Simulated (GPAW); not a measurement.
**MnS: what the settings do to the optical spectrum**

How far do the settings move the optical read-outs of MnS?

Method: DFT, PBE, plane-wave PAW (GPAW data sets), scalar-relativistic, RPA, optical limit, in GPAW 26.7.0.

This is a report of a sequence of runs, with most program output left out.

## (1) The structure

Symmetry: R-3m, No. 166, trigonal system. Conventional cell: a = 3.660 Å, b = 3.660 Å, c = 8.913 Å, α = 90.00°, β = 90.00°, γ = 120.00°. Mn has 6 S at 2.58 Å nearest. Nearest to S lie 6 Mn at 2.58 Å. Farther neighbours and most contacts between anions are not listed.

Coordinates:

```
Mn S
1.0
     1.83000    1.05655    2.97092
    -1.83000    1.05655    2.97092
     0.00000   -2.11310    2.97092
Mn S
1 1
Direct
  0.00000 0.00000 0.00000
  0.50000 0.50000 0.50000
```

## (2) Ground state

First the ground state: is it a metal or has it a gap?

This step: DFT, PBE, plane-wave PAW (GPAW data sets), scalar-relativistic, ground state (GPAW 26.7.0).

File gs.py:

```python
from ase import Atoms
from ase.dft.bandgap import bandgap
from gpaw import GPAW, PW, FermiDirac

atoms = Atoms(['Mn', 'S'],
              cell=[[1.829996013786, 1.056548691192, 2.970920277694],
                    [-1.829996013786, 1.056548691192, 2.970920277694],
                    [0.000000000000, -2.113097382333, 2.970920277712]],
              scaled_positions=[[0.000000000000, 0.000000000000, 0.000000000000],
                                [0.500000000000, 0.500000000000, 0.500000000000]],
              pbc=[True, True, True])
atoms.set_initial_magnetic_moments([4.0, 0.0])
atoms.calc = GPAW(mode=PW(450), xc='PBE', kpts={'size': (8, 8, 8), 'gamma': True},
                  occupations=FermiDirac(0.05), maxiter=150, txt='gs.txt')
print('energy (eV)', atoms.get_potential_energy())
print('Fermi level (eV)', atoms.calc.get_fermi_level())
print('valence electrons', atoms.calc.get_number_of_electrons())
print('gap (eV)', bandgap(atoms.calc, output=None)[0])
print('direct gap (eV)', bandgap(atoms.calc, direct=True, output=None)[0])
print('moments', atoms.get_magnetic_moments().round(3).tolist())
atoms.calc.write('gs.gpw')
```

Command:

```console
OMP_NUM_THREADS=1 python gs.py
```

Elapsed: 38 s, on 1 thread of Arm Neoverse V1, shared host; peak memory 0.17 GiB.

This step gave:

| Item | Value |
| --- | --- |
| energy | -14.67 eV |
| Fermi energy | 7.361 eV |
| electrons | 21 |
| site moments | 4.117, 0.102 μB |

There are states at the Fermi level within the smearing, so the occupations stay smeared and the carriers get a Drude term.

## (3) Bands for the response

The response needs many more empty bands than the density does.

This step: DFT, PBE, plane-wave PAW (GPAW data sets), scalar-relativistic, bands at fixed density (GPAW 26.7.0).

File nscf.py:

```python
from ase.dft.bandgap import bandgap
from gpaw import GPAW, FermiDirac

calc = GPAW('gs.gpw').fixed_density(kpts={'size': (18, 18, 18), 'gamma': True}, nbands=36, convergence={'bands': 30},
                                    occupations=FermiDirac(0.05), txt='nscf.txt')
print('gap (eV)', bandgap(calc, output=None)[0])
print('direct gap (eV)', bandgap(calc, direct=True, output=None)[0])
print('top band over the Fermi level (eV)', min(calc.get_eigenvalues(kpt=k)[29] for k in range(len(calc.get_ibz_k_points()))) - calc.get_fermi_level())
calc.write('full.gpw', mode='all')
```

Command:

```console
OMP_NUM_THREADS=1 python nscf.py
```

Run time: 11 min. Hardware: 1 thread; peak memory 0.77 GiB.

## (4) Dielectric function, RPA

Transitions between filled and empty bands, summed over the zone, give the optical response, so mesh, band count and broadening shape it.

The induced potential is part of this response.

This step: DFT, PBE, plane-wave PAW (GPAW data sets), scalar-relativistic, RPA, optical limit (GPAW 26.7.0).

File df.py:

```python
from gpaw.response.df import DielectricFunction

df = DielectricFunction('full.gpw', frequencies={'type': 'nonlinear', 'domega0': 0.03, 'omega2': 8},
                        ecut=80,
                        eta=0.2,
                        nbands=30,
                        rate=0.05,
                        txt='df.txt')
for direction in ['x', 'z']:
    df.get_dielectric_function(xc='RPA', direction=direction, filename=f'df_{direction}.csv')
```

Command:

```console
OMP_NUM_THREADS=1 python df.py
```

Wall time 2.5 min (1 thread); peak memory 0.39 GiB.

This step gave:

| Item | Value |
| --- | --- |
| main peak of the optical conductivity above 1 eV, first axis | 4.186 eV |
| centre of weight of the strongest loss peak in the window | 20.09 eV |

Im ε, E ∥ x or z against photon energy; read off at these points:

```
photon energy (eV)  Im ε, E ∥ x or z
              0.50              24.1
              1.00              4.03
              1.50              1.57
              2.00              1.49
              2.50              2.57
              3.00              3.70
              3.50              6.00
              4.00              10.7
              4.16              11.4
              4.50              9.62
              5.00              8.11
              5.50              6.36
              6.00              5.70
              6.50              4.88
              7.00              3.97
              7.50              3.99
              8.00              4.21
              8.50              4.43
              9.00              3.45
              9.50              2.69
             10.00              2.73
             10.50              2.87
             11.00              2.79
             11.50              2.33
             12.00              2.06
             12.50              1.79
             13.00              1.63
             13.50              1.46
             14.00              1.27
             14.50              1.14
             15.00             0.985
             15.50             0.831
             16.00             0.764
             16.50             0.690
             17.00             0.580
             17.50             0.576
             18.00             0.574
             18.50             0.531
             19.00             0.436
             19.50             0.452
             20.00             0.525
             20.50             0.407
             21.00             0.384
             21.50             0.385
             22.00             0.371
             22.50             0.346
             23.00             0.282
             23.50             0.234
             24.00             0.203
             24.50             0.188
```

The Im ε, E ∥ x or z has a distinct peak at 4.16 eV. 

## (5) Fewer bands

The geometry of step 4 again, with the band count changed.

How many empty bands does the window need?

Changes to df.py since step 4:

```diff
@@ -5,6 +5,6 @@
                         eta=0.2,
-                        nbands=30,
+                        nbands=17,
                         rate=0.05,
                         txt='df.txt')
-for direction in ['x', 'z']:
+for direction in ['x']:
     df.get_dielectric_function(xc='RPA', direction=direction, filename=f'df_{direction}.csv')
```

Command:

```console
OMP_NUM_THREADS=1 python df.py
```

Run time: 89 s. Hardware: 1 thread; peak memory 0.38 GiB.

This step gave:

| Property | Result |
| --- | --- |
| main peak of the optical conductivity above 1 eV, first axis | 4.188 eV |

The runs together. Im ε against photon energy; read off at these points:

```
photon energy (eV)  base run  fewer bands
              0.50      24.1         24.1
              1.00      4.03         4.03
              1.50      1.57         1.57
              2.00      1.49         1.48
              2.50      2.57         2.54
              3.00      3.70         3.66
              3.50      6.00         5.92
              4.00      10.7         10.6
              4.16      11.4         11.3
              4.50      9.62         9.54
              5.00      8.11         8.05
              5.50      6.36         6.31
              6.00      5.70         5.66
              6.50      4.88         4.87
              7.00      3.97         3.93
              7.50      3.99         3.96
              8.00      4.21         4.18
              8.50      4.43         4.43
              9.00      3.45         3.45
              9.50      2.69         2.65
             10.00      2.73         2.64
             10.50      2.87         2.74
             11.00      2.79         2.72
             11.50      2.33         2.32
             12.00      2.06         2.09
             12.50      1.79            -
             13.00      1.63            -
             13.50      1.46            -
             14.00      1.27            -
             14.50      1.14            -
             15.00     0.985            -
             15.50     0.831            -
             16.00     0.764            -
             16.50     0.690            -
             17.00     0.580            -
             17.50     0.576            -
             18.00     0.574            -
             18.50     0.531            -
             19.00     0.436            -
             19.50     0.452            -
             20.00     0.525            -
             20.50     0.407            -
             21.00     0.384            -
             21.50     0.385            -
             22.00     0.371            -
             22.50     0.346            -
             23.00     0.282            -
             23.50     0.234            -
             24.00     0.203            -
             24.50     0.188            -
```

The conductivity's main peak above 1 eV stays at 4.19 eV, at about the same cost with the bands' step included (this step alone took 89 s, against 2.5 min). The two runs hold different numbers of directions, so their times don't compare closely.

## (6) Carrier damping, 0.4 eV

The Drude term's damping is changed.

Changes to df.py since step 5:

```diff
@@ -5,4 +5,4 @@
                         eta=0.2,
-                        nbands=17,
-                        rate=0.05,
+                        nbands=30,
+                        rate=0.4,
                         txt='df.txt')
```

Command:

```console
OMP_NUM_THREADS=1 python df.py
```

Elapsed: 2.5 min, on 1 thread; peak memory 0.39 GiB.

Numbers from this step:

```
main peak of the optical conductivity above 1 eV, first axis : 4.185 eV
centre of weight of the strongest loss peak in the window    : 20.10 eV
```

The runs together. Table of Im ε by photon energy; read off at these points:

```
photon energy (eV)  base run  carrier damping, 0.4 eV
              0.50      24.1                        -
              1.00      4.03                        -
              1.50      1.57                     5.18
              2.00      1.49                     3.11
              2.50      2.57                     3.43
              3.00      3.70                     4.21
              3.50      6.00                     6.32
              4.00      10.7                     10.9
              4.16      11.4                     11.6
              4.50      9.62                     9.78
              5.00      8.11                     8.22
              5.50      6.36                     6.45
              6.00      5.70                     5.76
              6.50      4.88                     4.94
              7.00      3.97                     4.01
              7.50      3.99                     4.03
              8.00      4.21                     4.24
              8.50      4.43                     4.46
              9.00      3.45                     3.46
              9.50      2.69                     2.71
             10.00      2.73                     2.75
             10.50      2.87                     2.88
             11.00      2.79                     2.80
             11.50      2.33                     2.34
             12.00      2.06                     2.06
             12.50      1.79                     1.80
             13.00      1.63                     1.64
             13.50      1.46                     1.46
             14.00      1.27                     1.27
             14.50      1.14                     1.14
             15.00     0.985                    0.989
             15.50     0.831                    0.835
             16.00     0.764                    0.768
             16.50     0.690                    0.693
             17.00     0.580                    0.583
             17.50     0.576                    0.579
             18.00     0.574                    0.577
             18.50     0.531                    0.533
             19.00     0.436                    0.438
             19.50     0.452                    0.454
             20.00     0.525                    0.526
             20.50     0.407                    0.409
             21.00     0.384                    0.385
             21.50     0.385                    0.386
             22.00     0.371                    0.372
             22.50     0.346                    0.347
             23.00     0.282                    0.283
             23.50     0.234                    0.235
             24.00     0.203                    0.204
             24.50     0.188                    0.189
```

The conductivity's main peak above 1 eV hardly moves (4.186 to 4.185 eV) and the centre of weight of the strongest loss peak stays at 20.1 eV, at about the same cost with the bands' step included (this step alone took 2.5 min, against 2.5 min). The two runs hold different numbers of directions, so their times don't compare closely.

## (7) Broadening, 0.02 eV

Only the lines' width or shape changes, not the transitions.

Changes to df.py since step 6:

```diff
@@ -4,5 +4,5 @@
                         ecut=80,
-                        eta=0.2,
+                        eta=0.02,
                         nbands=30,
-                        rate=0.4,
+                        rate=0.05,
                         txt='df.txt')
```

Command:

```console
OMP_NUM_THREADS=1 python df.py
```

Wall time 2.5 min (1 thread); peak memory 0.39 GiB.

Numbers from this step:

| Property | Result |
| --- | --- |
| centre of weight of the strongest loss peak in the window | 20.14 eV |

The sum runs over mesh points 0.12 Å⁻¹ apart with no interpolation, so peaks are partly noise of the mesh, and the Drude plasma energy, a sum over the Fermi surface, isn't converged.

The Im ε has structure finer than the step of the table below, so its rows give means over 1 eV, whole bins alone (the curve runs from 0.305 to 25.0 eV). Peaks (eV: height): base run 4.2: 11.4; broadening, 0.02 eV 4.1: 16.9, 4.8: 11.7, 8.4: 6.18.

The runs together. Im ε against photon energy; means over each step:

```
photon energy (eV)  base run  broadening, 0.02 eV
                 1      6.34                 5.47
                 2      1.73                 1.35
                 3      3.84                 3.46
                 4      9.48                 11.0
                 5      8.00                 8.40
                 6      5.67                 5.85
                 7      4.13                 3.90
                 8      4.28                 4.52
                 9      3.48                 3.47
                10      2.71                 2.59
                11      2.75                 2.92
                12      2.05                 2.03
                13      1.64                 1.63
                14      1.28                 1.26
                15     0.979                0.941
                16     0.765                0.741
                17     0.601                0.559
                18     0.565                0.555
                19     0.460                0.427
                20     0.483                0.499
                21     0.390                0.374
                22     0.369                0.368
                23     0.287                0.279
                24     0.205                0.184
```

The centre of weight of the strongest loss peak stays at 20.1 eV, at about the same cost with the bands' step included (this step alone took 2.5 min, against 2.5 min). The two runs hold different numbers of directions, so their times don't compare closely.

## (8) Coarser mesh, 12×12×12

A change of the response mesh tests the sum over the zone.

This step: DFT, PBE, plane-wave PAW (GPAW data sets), scalar-relativistic, bands at fixed density (GPAW 26.7.0).

Changes to nscf.py since step 3:

```diff
@@ -3,3 +3,3 @@
 
-calc = GPAW('gs.gpw').fixed_density(kpts={'size': (18, 18, 18), 'gamma': True}, nbands=36, convergence={'bands': 30},
+calc = GPAW('gs.gpw').fixed_density(kpts={'size': (12, 12, 12), 'gamma': True}, nbands=36, convergence={'bands': 30},
                                     occupations=FermiDirac(0.05), txt='nscf.txt')
```

Command:

```console
OMP_NUM_THREADS=1 python nscf.py
```

Run time: 3.4 min. Hardware: 1 thread; peak memory 0.35 GiB.

## (9) Dielectric function on the coarser mesh, 12×12×12

The spectrum is a sum over the zone, so the mesh is the first thing to converge.

This step: DFT, PBE, plane-wave PAW (GPAW data sets), scalar-relativistic, RPA, optical limit (GPAW 26.7.0).

Changes to df.py since step 7:

```diff
@@ -4,3 +4,3 @@
                         ecut=80,
-                        eta=0.02,
+                        eta=0.2,
                         nbands=30,
```

Command:

```console
OMP_NUM_THREADS=1 python df.py
```

Run time: 49 s. Hardware: 1 thread; peak memory 0.33 GiB.

This step gave:

* centre of weight of the strongest loss peak in the window: 20.16 eV

The sum runs over mesh points 0.18 Å⁻¹ apart with no interpolation, so peaks are partly noise of the mesh, and the Drude plasma energy, a sum over the Fermi surface, isn't converged.

The runs together. Im ε against photon energy; read off at these points:

```
photon energy (eV)  base run  dielectric function on the coarser mesh, 12×12×12
               1.0      4.03                                               4.89
               2.0      1.49                                               1.63
               3.0      3.70                                               3.76
               4.0      10.7                                               9.83
               4.2      11.3                                               9.98
               4.5      9.62                                               10.9
               5.0      8.11                                               7.46
               6.0      5.70                                               5.76
               7.0      3.97                                               3.82
               8.0      4.21                                               4.11
               9.0      3.45                                               3.55
              10.0      2.73                                               2.77
              11.0      2.79                                               2.78
              12.0      2.06                                               2.02
              13.0      1.63                                               1.64
              14.0      1.27                                               1.26
              15.0     0.985                                              0.997
              16.0     0.764                                              0.780
              17.0     0.580                                              0.562
              18.0     0.574                                              0.577
              19.0     0.436                                              0.455
              20.0     0.525                                              0.508
              21.0     0.384                                              0.383
              22.0     0.371                                              0.373
              23.0     0.282                                              0.294
              24.0     0.203                                              0.193
```

The centre of weight of the strongest loss peak goes from 20.1 to 20.2 eV, in 32 % of the base run's time with the bands' step included (this step alone took 49 s, against 2.5 min). The two runs hold different numbers of directions, so their times don't compare closely.

## (10) Results

| Property | Result |
| --- | --- |
| main peak of the optical conductivity above 1 eV, first axis | 4.19 eV |
| centre of weight of the strongest loss peak in the window, first axis | 20.1 eV |

The centre of weight of the loss peak changes by under 1 % in “dielectric function on the coarser mesh, 12×12×12”, “broadening, 0.02 eV” and “carrier damping, 0.4 eV”. The carriers' damping of 0.05 eV is typed, not computed; it shapes the response at the lowest energies. The magnetic state comes from one start and need not be the lowest. The sum runs over mesh points, so small or evenly spaced maxima can still be ripples of the mesh. The curves end at 25 eV, about where the summed bands run out. In this version of GPAW the matrix elements of the optical limit are incomplete, which can lower ε − 1 by up to a tenth where first-row anions or d states rule, and shift it by more in d metals. GPAW's carrier term has the form −ωp²/(ω + i·rate)², which damps like twice the rate and fails at low energy, so the curves leave the lowest energies out.

[Machine, clock and banner lines and Python warnings are left out of the logs.]

[Logs are printed without paths, hosts, clocks, repeated set-up lines and the standing remarks that a program may print on its own settings, such as how far it seeks lower states.]

[Hosts, paths, dates, database ids (printed as entryN), source tags and the programs' standing remarks are cut or masked in the printed files.]
